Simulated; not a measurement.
# Preparing ZnO (P6_3mc) as a host crystal, part 5 of 5

Aim: the runs on the perfect crystal ZnO (P6_3mc) that a defect calculation needs first.

Plane-wave PAW DFT, HSE06; relaxation of the host's cell and atoms (the session's first sound run).

So far. Step 3 (Dielectric tensors of the host): The principal values of the electronic dielectric tensor are 5.35, 5.35 and 5.38. The principal values of the static dielectric tensor are 10.39, 10.39 and 11.40.

### Step 6. Host on a dense mesh

This step: plane-wave PAW DFT, PBEsol; single point of the defect-free host, a test of the k-point sampling.

System of this step: ZnO (P6_3mc). The structure is hexagonal, space group P6_3mc (No. 186). Conventional cell: a = 3.250 Å, b = 3.250 Å, c = 5.222 Å, α = 90.00°, β = 90.00°, γ = 120.00°. Zn has 4 O at 1.98 to 1.99 Å nearest. Nearest to O lie 4 Zn at 1.98 to 1.99 Å. Farther neighbours and most contacts between anions are not listed.

Input file dense/input.yaml:

```yaml
crystal:
  lattice:
    - [3.2500422067, 0.0, 0.0]
    - [-1.6250211034, 2.8146191144, 0.0]
    - [0.0, 0.0, 5.2218835924]
  atoms:
    - { symbol: Zn, position: [0.6666666667, 0.3333333333, 0.499892716] }
    - { symbol: Zn, position: [0.3333333333, 0.6666666667, -0.000107284] }
    - { symbol: O, position: [0.6666666667, 0.3333333333, 0.880417284] }
    - { symbol: O, position: [0.3333333333, 0.6666666667, 0.380417284] }
basis:
  ecutwfc: 420
  xc_grid: 2
hamiltonian:
  xc: pbesol
kpoints:
  mp_grid: { grid: [10, 10, 6] }
scf:
  occupations: { method: fermi_dirac, width: 0.01 }
  max_iter: 100
  lower_state_search: "off"
checkpoint:
  write: "../dense.run"
  compress: false
  write_wavefunctions: false
  write_every: 100000
```

Command:

```sh
$ dft run input.yaml --threads 10 --pin off --max-ram 65945MiB --backend cpu --events-out ev --progress --plain --runs-dir out
```

Numbers of over 12 decimals in the logs are rounded to 6 here.

What it wrote:

```text
[...]
Crystal: 4 atoms, lattice volume = 47.768 Å³
Basis set: ecut = 420 eV, 941 PW (Γ), exchange–correlation on 48×48×72 points (8 copies of the dense FFT grid, shifted against one another)
Bands: 22, of which v1, the nominal top of the filled ones, is band 18 counted from 1 (17 counted from 0)
Symmetry: 12 space group operations
[...]
k-points: 56 of 600 (time reversal used)
[...]
SCF iter   1: F=—  HF=-7684.278495 eV  |F-HF|=—  |Δ(HF+E_count)|=         —  Δρ=1.58e-2  dr2=9.61e-2  ethr=1.77e-3  ⟨swp⟩=6.0  Hψ=5517  notcnv=0
[...]
SCF iter   7: F=-7684.253662 eV  HF=-7684.253662 eV  |F-HF|=7.64e-8  |Δ(HF+E_count)|=   2.26e-7  Δρ=9.53e-6  dr2=4.30e-8  ethr=2.78e-10  ⟨swp⟩=2.2  Hψ=2533  notcnv=0
SCF 1 converged in 7 iterations: F = -7684.253662 eV  dr2 = 4.30e-8
[...]
SCF converged after 7 iterations
Free energy (F): -7684.253662 eV
[...]
Internal energy: -7684.253662 eV  (E = F + TS)
E sigma→0 (E₀):  -7684.253662 eV
Fermi energy:    7.362047 eV
[...]
```

It took 0.57 s on 10 threads of AMD EPYC 7R13 (Zen 3), shared host; peak memory 0.48 GiB.

### Step 7. Defect free supercell at the zone centre

The supercell is run at the zone centre, to see how far that sampling misses the dense mesh.

System of this step: ZnO (P6_3mc). The cell holds 128 atoms: 64 Zn and 64 O. Its edges and angles: a = 15.357 Å, b = 15.357 Å, c = 12.301 Å, α = 125.3°, β = 125.3°, γ = 94.3°.

Input file pristine.sampling_gamma/input.yaml:

```yaml
crystal:
  lattice:
    - [-9.7501266201, 5.6292382288, 10.4437671849]
    - [9.7501266201, -5.6292382288, 10.4437671849]
    - [3.2500422067, 5.6292382288, -10.4437671849]
  atoms:
    - { symbol: Zn, position: [0.2083065124, 0.0416398456, 0.0] }
    - { symbol: Zn, position: [0.2083065124, 0.2916398456, 0.25] }
    - { symbol: Zn, position: [0.4583065124, 0.0416398456, 0.25] }
    - { symbol: Zn, position: [0.4583065124, 0.2916398456, 0.0] }
    - { symbol: Zn, position: [0.1666398456, 0.0833065124, 0.25] }
    - { symbol: Zn, position: [0.1666398456, 0.3333065123, 0.0] }
    - { symbol: Zn, position: [0.4166398456, 0.0833065124, 0.0] }
    - { symbol: Zn, position: [0.4166398456, 0.3333065123, 0.25] }
    - { symbol: O, position: [0.0534376544, 0.1367709876, 0.25] }
    - { symbol: O, position: [0.0534376544, 0.3867709876, 0.0] }
    - { symbol: O, position: [0.3034376543, 0.1367709876, 0.0] }
    - { symbol: O, position: [0.3034376543, 0.3867709876, 0.25] }
    - { symbol: O, position: [0.0117709876, 0.1784376544, 0.0] }
    - { symbol: O, position: [0.0117709876, 0.4284376543, 0.25] }
    - { symbol: O, position: [0.2617709876, 0.1784376544, 0.25] }
    - { symbol: O, position: [0.2617709876, 0.4284376543, 0.0] }
    - { symbol: Zn, position: [0.2083065124, 0.0416398456, 0.5] }
    - { symbol: Zn, position: [0.2083065124, 0.2916398456, 0.75] }
    - { symbol: Zn, position: [0.4583065124, 0.0416398456, 0.75] }
    - { symbol: Zn, position: [0.4583065124, 0.2916398456, 0.5] }
    - { symbol: Zn, position: [0.1666398456, 0.0833065124, 0.75] }
    - { symbol: Zn, position: [0.1666398456, 0.3333065123, 0.5] }
    - { symbol: Zn, position: [0.4166398456, 0.0833065124, 0.5] }
    - { symbol: Zn, position: [0.4166398456, 0.3333065123, 0.75] }
    - { symbol: O, position: [0.0534376544, 0.1367709876, 0.75] }
    - { symbol: O, position: [0.0534376544, 0.3867709876, 0.5] }
    - { symbol: O, position: [0.3034376543, 0.1367709876, 0.5] }
    - { symbol: O, position: [0.3034376543, 0.3867709876, 0.75] }
    - { symbol: O, position: [0.0117709876, 0.1784376544, 0.5] }
    - { symbol: O, position: [0.0117709876, 0.4284376543, 0.75] }
[... 92 atom lines left out ...]
    - { symbol: O, position: [0.8034376543, 0.6367709877, 0.5] }
    - { symbol: O, position: [0.8034376543, 0.8867709876, 0.75] }
    - { symbol: O, position: [0.5117709876, 0.6784376544, 0.5] }
    - { symbol: O, position: [0.5117709876, 0.9284376544, 0.75] }
    - { symbol: O, position: [0.7617709877, 0.6784376544, 0.75] }
    - { symbol: O, position: [0.7617709877, 0.9284376544, 0.5] }
basis:
  ecutwfc: 420
  xc_grid: 2
hamiltonian:
  xc: pbesol
kpoints:
  mp_grid: { grid: [1, 1, 1] }
scf:
  occupations: { method: fermi_dirac, width: 0.01 }
  max_iter: 100
  lower_state_search: "off"
checkpoint:
  write: "../pristine.sampling_gamma.run"
  compress: false
  write_wavefunctions: false
  write_every: 100000
```

Command:

```sh
$ dft run input.yaml --threads 10 --pin off --max-ram 65945MiB --backend cuda --events-out ev --progress --plain --runs-dir out
```

What it wrote:

```text
[...]
GPU FFT provider: cuFFT
GPU libraries: cuBLAS 13.8.2, cuFFT 12.4.0, cuSOLVER 12.3.4
Crystal: 128 atoms, lattice volume = 1528.572 Å³
Basis set: ecut = 420 eV, 29931 PW (Γ), exchange–correlation on 216×216×180 points (8 copies of the dense FFT grid, shifted against one another)
Bands: 704, of which v1, the nominal top of the filled ones, is band 576 counted from 1 (575 counted from 0)
Symmetry: 128 space group operations
[...]
k-points: 1
[...]
GPU buffer pool allocated for 1049760 grid points (all kernels)
[...]
SCF iter   1: F=—  HF=-245895.661032 eV  |F-HF|=—  |Δ(HF+E_count)|=         —  Δρ=1.47e-2  dr2=2.58e0  ethr=1.77e-3  ⟨swp⟩=5.0  Hψ=2785  notcnv=0  defer=20
[...]
SCF iter   3: F=—  HF=-245894.970551 eV  |F-HF|=—  |Δ(HF+E_count)|=   3.71e-3  Δρ=9.72e-4  dr2=1.04e-2  ethr=1.73e-6  ⟨swp⟩=3.0  Hψ=1161  notcnv=0  defer=86
automatic band count: iteration 3 solves 667 bands in place of 704: the levels show a gap, and the empty bands left out lie too high to hold charge; the band table lists the bands solved (type scf.n_extra_bands for more)
SCF iter   4: F=—  HF=-245894.972518 eV  |F-HF|=—  |Δ(HF+E_count)|=   1.97e-3  Δρ=4.20e-4  dr2=2.42e-3  ethr=9.02e-7  ⟨swp⟩=3.0  Hψ=1286  notcnv=0  defer=86
[...]
SCF iter   8: F=-245894.973617 eV  HF=-245894.973617 eV  |F-HF|=4.47e-8  |Δ(HF+E_count)|=   1.51e-6  Δρ=1.79e-6  dr2=4.42e-8  ethr=8.68e-12  ⟨swp⟩=3.0  Hψ=1821  notcnv=0
SCF 1 converged in 8 iterations: F = -245894.973617 eV  dr2 = 4.42e-8
[...]
SCF converged after 8 iterations
Free energy (F): -245894.973617 eV
[...]
Internal energy: -245894.973617 eV  (E = F + TS)
E sigma→0 (E₀):  -245894.973617 eV
Fermi energy:    7.376550 eV
[...]
```

Run time: 1.7 s. Hardware: 1 × NVIDIA H100 80GB HBM3 with 10 threads; peak memory 1.3 GiB.

### Step 8. Results

| Property | Result |
| --- | --- |
| primitive cell vectors, lengths | 3.250, 3.250, 5.222 Å |
| electronic dielectric constant | principal values (5.35, 5.35, 5.38) |
| static dielectric constant | principal values (10.39, 10.39, 11.40) |
| gap on the k-mesh of the response run (PBEsol) | 0.69 eV |
| supercell relaxed in its symmetry less the displaced and relaxed one | 0.001 eV |
| energy an atom at the zone centre alone less that on the dense mesh | 0.009 eV |

**Reading.** Step 5: The energy fell by 2.412 eV from the randomly displaced start; the atoms end within 0.005 Å of the sites as typed, once the mean shift is taken out. The displaced cell ends within 0.01 eV of the symmetric one relaxed in its symmetry, so no lower structure shows in this supercell. The k-mesh can miss the band edges, so this gap is an upper bound at this level. All at zero temperature.

[Logs are printed without paths, hosts, clocks, repeated set-up lines and the standing remarks that a program may print on its own settings, such as how far it seeks lower states.]

[Hosts, paths, dates, database ids (printed as entryN), source tags and the programs' standing remarks are cut or masked in the printed files.]

[Runs of the host that timed out are not shown.]

[For some hosts the program warned that the k-mesh of the response run may be too coarse for force constants and the static dielectric constant; such warnings are not always shown.]

[The program warned that the k-mesh of a response run behind this text may be too coarse: force constants, and the static dielectric constant and all else formed from them, are not shown converged.]
